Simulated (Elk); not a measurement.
# K2S: convergence and level of theory in optics

How far do the settings move the optical read-outs of K2S?

Method: DFT, PBE, all-electron APW+lo, Dirac cores, scalar-relativistic bands, independent-particle optical response without local fields, in Elk 11.2.3 (patched build).

### Step 1. Set-up

The structure is cubic, space group Fm-3m (No. 225). Conventional cell: a = 7.391 Å, b = 7.391 Å, c = 7.391 Å, α = 90.00°, β = 90.00°, γ = 90.00°. K has 4 S at 3.20 Å nearest. Nearest to S lie 8 K at 3.20 Å. Farther neighbours and most contacts between anions are not listed.

Structure file:

```cif
data_structure
_symmetry_space_group_name_H-M 'P 1'
_symmetry_Int_Tables_number 1
_cell_length_a 5.2262
_cell_length_b 5.2262
_cell_length_c 5.2262
_cell_angle_alpha 60.000
_cell_angle_beta 60.000
_cell_angle_gamma 60.000
_cell_volume 100.94
loop_
_atom_site_label
_atom_site_type_symbol
_atom_site_fract_x
_atom_site_fract_y
_atom_site_fract_z
_atom_site_occupancy
K1 K 0.75000 0.75000 0.75000 1
K2 K 0.25000 0.25000 0.25000 1
S3 S 0.00000 0.00000 0.00000 1
```

### Step 2. Ground state

First the ground state: is it a metal or has it a gap?

This step: DFT, PBE, all-electron APW+lo, Dirac cores, scalar-relativistic bands, ground state (Elk 11.2.3 (patched build)).

elk.in reads:

```
tasks
  0
  120

xctype
  20

nempty
  14

lorbcnd
  .true.

rgkmax
  7.0

swidth
  0.0018375

maxscl
  100

epsengy
  1e-05

sppath
  './'

avec
  0.000000000000 6.983482893555 6.983482893555
  6.983482893555 0.000000000000 6.983482893555
  6.983482893555 6.983482893555 0.000000000000

atoms
  2
  'K.in'
  2
  0.750000000000 0.750000000000 0.750000000000   0.000 0.000 0.000
  0.250000000000 0.250000000000 0.250000000000   0.000 0.000 0.000
  'S.in'
  1
  0.000000000000 0.000000000000 0.000000000000   0.000 0.000 0.000

ngridk
  8 8 8
```

Command:

```sh
> OMP_NUM_THREADS=4 elk
```

Numbers of over 12 decimals in the logs are rounded to 6 here.

Log:

```text
┌─────────────────────────┐
│ Elk code version 11.2.3 │
└─────────────────────────┘

All units are atomic (Hartree, Bohr, etc.)

┌─────────────────────────────────────────────────┐
│ Ground-state run starting from atomic densities │
└─────────────────────────────────────────────────┘

Lattice vectors :
   0.000000000       6.983482894       6.983482894
   6.983482894       0.000000000       6.983482894
   6.983482894       6.983482894       0.000000000

Reciprocal lattice vectors :
 -0.4498604352      0.4498604352      0.4498604352
[...]
valence                     :    24.00000000
 interstitial                :    4.294592930
 muffin-tins (core leakage)
  species : 1 (K)
[...]
atom 2                    :    17.60914487     ( -0.1016941091E-06)
  species : 2 (S)
   atom 1                    :    14.48711734     (  0.6960801258E-04)
 total in muffin-tins        :    49.70540707
 total calculated charge     :    53.99994085
 total charge                :    54.00000000
 error                       :   0.5914768859E-04

┌──────────────────────────────┐
│ Self-consistent loop stopped │
└──────────────────────────────┘

Wrote STATE.OUT
[key lines of the parts left out:]
total energy                :     -1603.5651452355
```

It took 13 s on 4 threads of Arm Neoverse V2, shared host; peak memory 0.13 GiB; 42 s of CPU time.

Numbers from this step:

| Quantity | Value |
| --- | --- |
| total energy | -1604 Ha |
| Fermi energy | 2.049 eV |
| DOS at the Fermi level | 2.00e-9 states/eV/cell |
| gap on the k-mesh | 2.404 eV |
| direct gap on the mesh | 2.604 eV |

There is a gap, 2.40 eV on this mesh (points off the mesh can give less), so no carriers' term is needed.

### Step 3. Independent particles

With the density converged, the vertical transitions are summed over the zone.

This step: DFT, PBE, all-electron APW+lo, Dirac cores, scalar-relativistic bands, independent-particle optical response without local fields (Elk 11.2.3 (patched build)).

elk.in, as its differences from that of step 2:

```diff
@@ -1,4 +1,6 @@
 tasks
-  0
-  120
+  121
+
+optcomp
+  1 1
 
@@ -17,9 +19,7 @@
 swidth
-  0.0018375
+  0.0036749
 
-maxscl
-  100
-
-epsengy
-  1e-05
+wplot
+  400 100 0
+  0.0 0.80849
```

Command:

```sh
> OMP_NUM_THREADS=4 elk
```

Log:

```text
┌─────────────────────────────────┐
│ Elk code version 11.2.3 started │
└─────────────────────────────────┘

Info(readinput): the functional depends on the density's gradient
 muffin-tin radial points multiplied by    2.00000
 (not where nrmtscf is given)

┌────────────────────┐
│ Current task : 121 │
└────────────────────┘

Info(dielectric):
 dielectric tensor written to EPSILON_ij.OUT
 optical conductivity written to SIGMA_ij.OUT
 for components
  i = 1, j = 1

┌──────────────────┐
│ Elk code stopped │
└──────────────────┘
```

It took 1.2 s on 4 threads; peak memory 0.05 GiB; 4.9 s of CPU time.

Read-outs, printed or worked out from the files:

| Property | Result |
| --- | --- |
| electronic dielectric constant ε∞, mean over x, y and z (by symmetry where fewer were run) | 3.396 |
| main peak of Im epsilon, first axis | 5.563 eV |
| centre of weight of the strongest loss peak in the window | 9.957 eV |

The Im ε, E ∥ x has structure finer than the step of the table below, so its rows give means over 1 eV, whole bins alone (the curve runs from 0 to 21.9 eV). Peaks (eV: height): 4.3: 4.50, 5.6: 5.40, 8.6: 3.60, 12.9: 0.974, 18.1: 1.52, 21.1: 1.85.

Values under the direct gap are tails of Lorentzian lines. Im ε, E ∥ x against photon energy; means over each step:

```
photon energy (eV)  Im ε, E ∥ x
                 1       0.0200
                 2       0.0812
                 3        0.943
                 4         3.06
                 5         1.97
                 6         4.39
                 7         1.76
                 8         2.26
                 9         2.08
                10        0.587
                11        0.366
                12        0.759
                13        0.824
                14        0.507
                15        0.307
                16        0.254
                17        0.390
                18         1.02
                19         1.04
                20         1.26
                21         1.44
```

### Step 4. RPA with local fields

The induced potential is part of this response.

This step: DFT, PBE, all-electron APW+lo, Dirac cores, scalar-relativistic bands, RPA, optical limit (Elk 11.2.3 (patched build)).

elk.in, as its differences from that of step 3:

```diff
@@ -1,3 +1,9 @@
 tasks
-  121
+  320
+
+fxctype
+  1
+
+gmaxrf
+  2.2
```

Command:

```sh
> OMP_NUM_THREADS=4 elk
```

Log:

```text
┌─────────────────────────────────┐
│ Elk code version 11.2.3 started │
└─────────────────────────────────┘

Info(readinput): the functional depends on the density's gradient
 muffin-tin radial points multiplied by    2.00000
 (not where nrmtscf is given)

┌────────────────────┐
│ Current task : 320 │
└────────────────────┘

Info(tddftlr):
 Dielectric tensor written to EPSILON_TDDFT_ij.OUT
 Inverse written to EPSINV_TDDFT_ij.OUT
 Macroscopic part written to EPSM_TDDFT_ij.OUT
 for components
  i = 1, j = 1

 Faraday angle parameters Δδ and Δβ written to FARADAY.OUT
 MOKE Kerr angle written to KERR_TDDFT.OUT
 Magnetic linear dichroism (MLD) spectrum written to MLD.OUT

 Note that the q-vector is zero and therefore the head of the
 tensor is a 3 × 3 matrix and the wings are 3 × ngrf matrices

┌──────────────────┐
│ Elk code stopped │
└──────────────────┘
```

It took 9.4 min on 4 threads; peak memory 0.38 GiB; 36 min of CPU time.

This step gave:

| Property | Result |
| --- | --- |
| electronic dielectric constant ε∞, mean over x, y and z (by symmetry where fewer were run) | 2.751 |
| main peak of Im epsilon, first axis | 9.197 eV |
| centre of weight of the strongest loss peak in the window | 10.49 eV |

The runs together. Im ε against photon energy; read off at these points:

```
photon energy (eV)  base run  RPA with local fields
              0.00         0                      -
              0.50   0.00873                0.00591
              1.00    0.0192                 0.0130
              1.50    0.0346                 0.0236
              2.00    0.0651                 0.0452
              2.50     0.233                  0.174
              3.00      1.25                  0.970
              3.50      2.04                   1.37
              3.58      2.39                   1.66
              4.00      3.91                   2.34
              4.29      4.50                   2.50
              4.50      2.61                   2.12
              5.00     0.893                  0.536
              5.50      5.32                   2.72
              5.61      5.36                   2.87
              6.00      4.35                   2.29
              6.50      2.76                   2.39
              7.00      1.17                   1.18
              7.50      1.77                   1.20
              8.00      1.93                   1.18
              8.50      3.25                   1.47
              8.58      3.60                   1.69
              9.00      2.21                   2.15
              9.19      1.28                   3.17
              9.50     0.810                   1.70
             10.00     0.629                  0.996
             10.50     0.407                  0.538
             11.00     0.327                  0.369
             11.50     0.357                  0.220
             12.00     0.796                  0.440
             12.50     0.883                  0.572
             13.00     0.916                  0.683
             13.50     0.728                  0.489
             14.00     0.484                  0.564
             14.50     0.328                  0.621
             15.00     0.375                  0.490
             15.50     0.228                  0.693
             16.00     0.206                  0.829
             16.50     0.485                  0.654
             17.00     0.393                  0.388
             17.50     0.252                  0.291
             18.00      1.37                  0.626
             18.50      1.43                  0.644
             19.00     0.929                  0.600
             19.50     0.687                  0.361
             20.00      1.47                  0.501
             20.50      1.26                  0.593
             21.00      1.74                  0.523
             21.07      1.84                  0.551
             21.50     0.900                  0.776
```

ε∞ goes from 3.40 to 2.75, the main peak, at 5.56 eV before, now lies at 9.20 eV (another peak of like height takes the lead) and the centre of weight of the strongest loss peak goes from 9.96 to 10.5 eV, at 41 times the base run's time with the bands' step included (this step alone took 9.4 min, against 1.2 s).

### Step 5. ALDA kernel

The adiabatic LDA kernel adds short-range exchange and correlation to the response; in crystals it binds no excitons.

This step: DFT, PBE, all-electron APW+lo, Dirac cores, scalar-relativistic bands, linear-response TDDFT with the ALDA kernel, optical limit (Elk 11.2.3 (patched build)).

elk.in, as its differences from that of step 4:

```diff
@@ -4,3 +4,3 @@
 fxctype
-  1
+  3
```

Command:

```sh
> OMP_NUM_THREADS=4 elk
```

Log:

```text
┌─────────────────────────────────┐
│ Elk code version 11.2.3 started │
└─────────────────────────────────┘

Info(readinput): the functional depends on the density's gradient
 muffin-tin radial points multiplied by    2.00000
 (not where nrmtscf is given)

┌────────────────────┐
│ Current task : 320 │
└────────────────────┘

Info(tddftlr):
 Dielectric tensor written to EPSILON_TDDFT_ij.OUT
 Inverse written to EPSINV_TDDFT_ij.OUT
 Macroscopic part written to EPSM_TDDFT_ij.OUT
 for components
  i = 1, j = 1

 Faraday angle parameters Δδ and Δβ written to FARADAY.OUT
 MOKE Kerr angle written to KERR_TDDFT.OUT
 Magnetic linear dichroism (MLD) spectrum written to MLD.OUT

 Note that the q-vector is zero and therefore the head of the
 tensor is a 3 × 3 matrix and the wings are 3 × ngrf matrices

┌──────────────────┐
│ Elk code stopped │
└──────────────────┘
```

Elapsed: 9.4 min, on 4 threads; peak memory 0.39 GiB.

Numbers from this step:

```
electronic dielectric constant ε∞, mean over x, y and z (by symmetry where fewer were run) : 2.970
main peak of Im epsilon, first axis                                                        : 5.542 eV
centre of weight of the strongest loss peak in the window                                  : 10.14 eV
```

The Im ε has structure finer than the step of the table below, so its rows give means over 0.5 eV, whole bins alone (the curve runs from 0.0550 to 21.9 eV). Peaks (eV: height): RPA with local fields 3.58: 1.68, 4.35: 2.76, 5.61: 2.87, 9.19: 3.18, 15.90: 1.04, 18.81: 0.768, 21.51: 0.776; ALDA kernel 2.97: 1.26, 3.58: 2.19, 4.02: 3.13, 4.29: 3.08, 5.56: 3.47, 8.80: 2.84, 9.13: 2.83.

The runs together. Im ε against photon energy; means over each step:

```
photon energy (eV)  RPA with local fields  ALDA kernel
               0.5                0.00595      0.00717
               1.0                 0.0132       0.0159
               1.5                 0.0240       0.0292
               2.0                 0.0472       0.0580
               2.5                  0.189        0.234
               3.0                  0.738        0.933
               3.5                   1.21         1.59
               4.0                   1.91         2.50
               4.5                   1.95         1.93
               5.0                  0.652        0.784
               5.5                   2.40         3.02
               6.0                   2.47         2.83
               6.5                   2.38         2.53
               7.0                   1.44         1.35
               7.5                   1.23         1.43
               8.0                   1.26         1.62
               8.5                   1.64         2.19
               9.0                   2.49         2.56
               9.5                   1.80         1.20
              10.0                   1.01        0.739
              10.5                  0.637        0.494
              11.0                  0.368        0.337
              11.5                  0.258        0.278
              12.0                  0.458        0.518
              12.5                  0.589        0.639
              13.0                  0.646        0.681
              13.5                  0.514        0.592
              14.0                  0.560        0.731
              14.5                  0.614        0.584
              15.0                  0.521        0.541
              15.5                  0.684        0.727
              16.0                  0.796        0.688
              16.5                  0.616        0.510
              17.0                  0.386        0.374
              17.5                  0.301        0.336
              18.0                  0.592        0.777
              18.5                  0.668        0.764
              19.0                  0.617        0.623
              19.5                  0.398        0.471
              20.0                  0.505        0.598
              20.5                  0.565        0.667
              21.0                  0.570        0.774
              21.5                  0.720        0.880
```

Against “RPA with local fields”: ε∞ goes from 2.75 to 2.97, the main peak, at 9.20 eV before, now lies at 5.54 eV and the centre of weight of the strongest loss peak goes from 10.5 to 10.1 eV, at about the same cost with the bands' step included (this step alone took 9.4 min, against 9.4 min).

### Step 6. Cost and result

Times include the step that made the bands; memory is that of the last step alone.

Times are for 4 threads of Arm Neoverse V2, shared host. The runs compared:

```
no.                    run  main peak of Im epsilon, first axis (eV)  electronic dielectric constant ε∞, mean over x, y and z (by symmetry where fewer were run)  centre of weight of the strongest loss peak in the window (eV)     time  memory (GiB)
  1  independent particles                                     5.563                                                                                       3.396                                                           9.957     14 s          0.05
  2  RPA with local fields                                     9.197                                                                                       2.751                                                           10.49  9.6 min          0.38
  3            ALDA kernel                                     5.542                                                                                       2.970                                                           10.14  9.6 min          0.39
```

### Step 7. Summary of results

```json
{
 "electronic dielectric constant ε∞, mean over x, y and z (by symmetry where fewer were run) (independent particles)": "3.40",
 "main peak of Im epsilon, first axis": "5.56 eV",
 "centre of weight of the strongest loss peak in the window, first axis": "9.96 eV"
}
```

**Reading.** ε∞ moves most in “RPA with local fields” (-19 %) and “ALDA kernel, local fields included” (-13 %). On the mesh the gap is 2.40 eV and the least direct gap 2.60 eV, so on this mesh the band edges lie at different points. In the base spectrum excitons and phonon-assisted transitions are missing, and so are local fields; PBE gaps are as a rule too small, which pulls the onset down and ε∞ up. The sum runs over mesh points, so small or evenly spaced maxima can still be ripples of the mesh.

[Machine, clock and banner lines and Python warnings are left out of the logs.]

[Logs are printed without paths, hosts, clocks, repeated set-up lines and the standing remarks that a program may print on its own settings, such as how far it seeks lower states.]

[Hosts, paths, dates, database ids (printed as entryN), source tags and the programs' standing remarks are cut or masked in the printed files.]
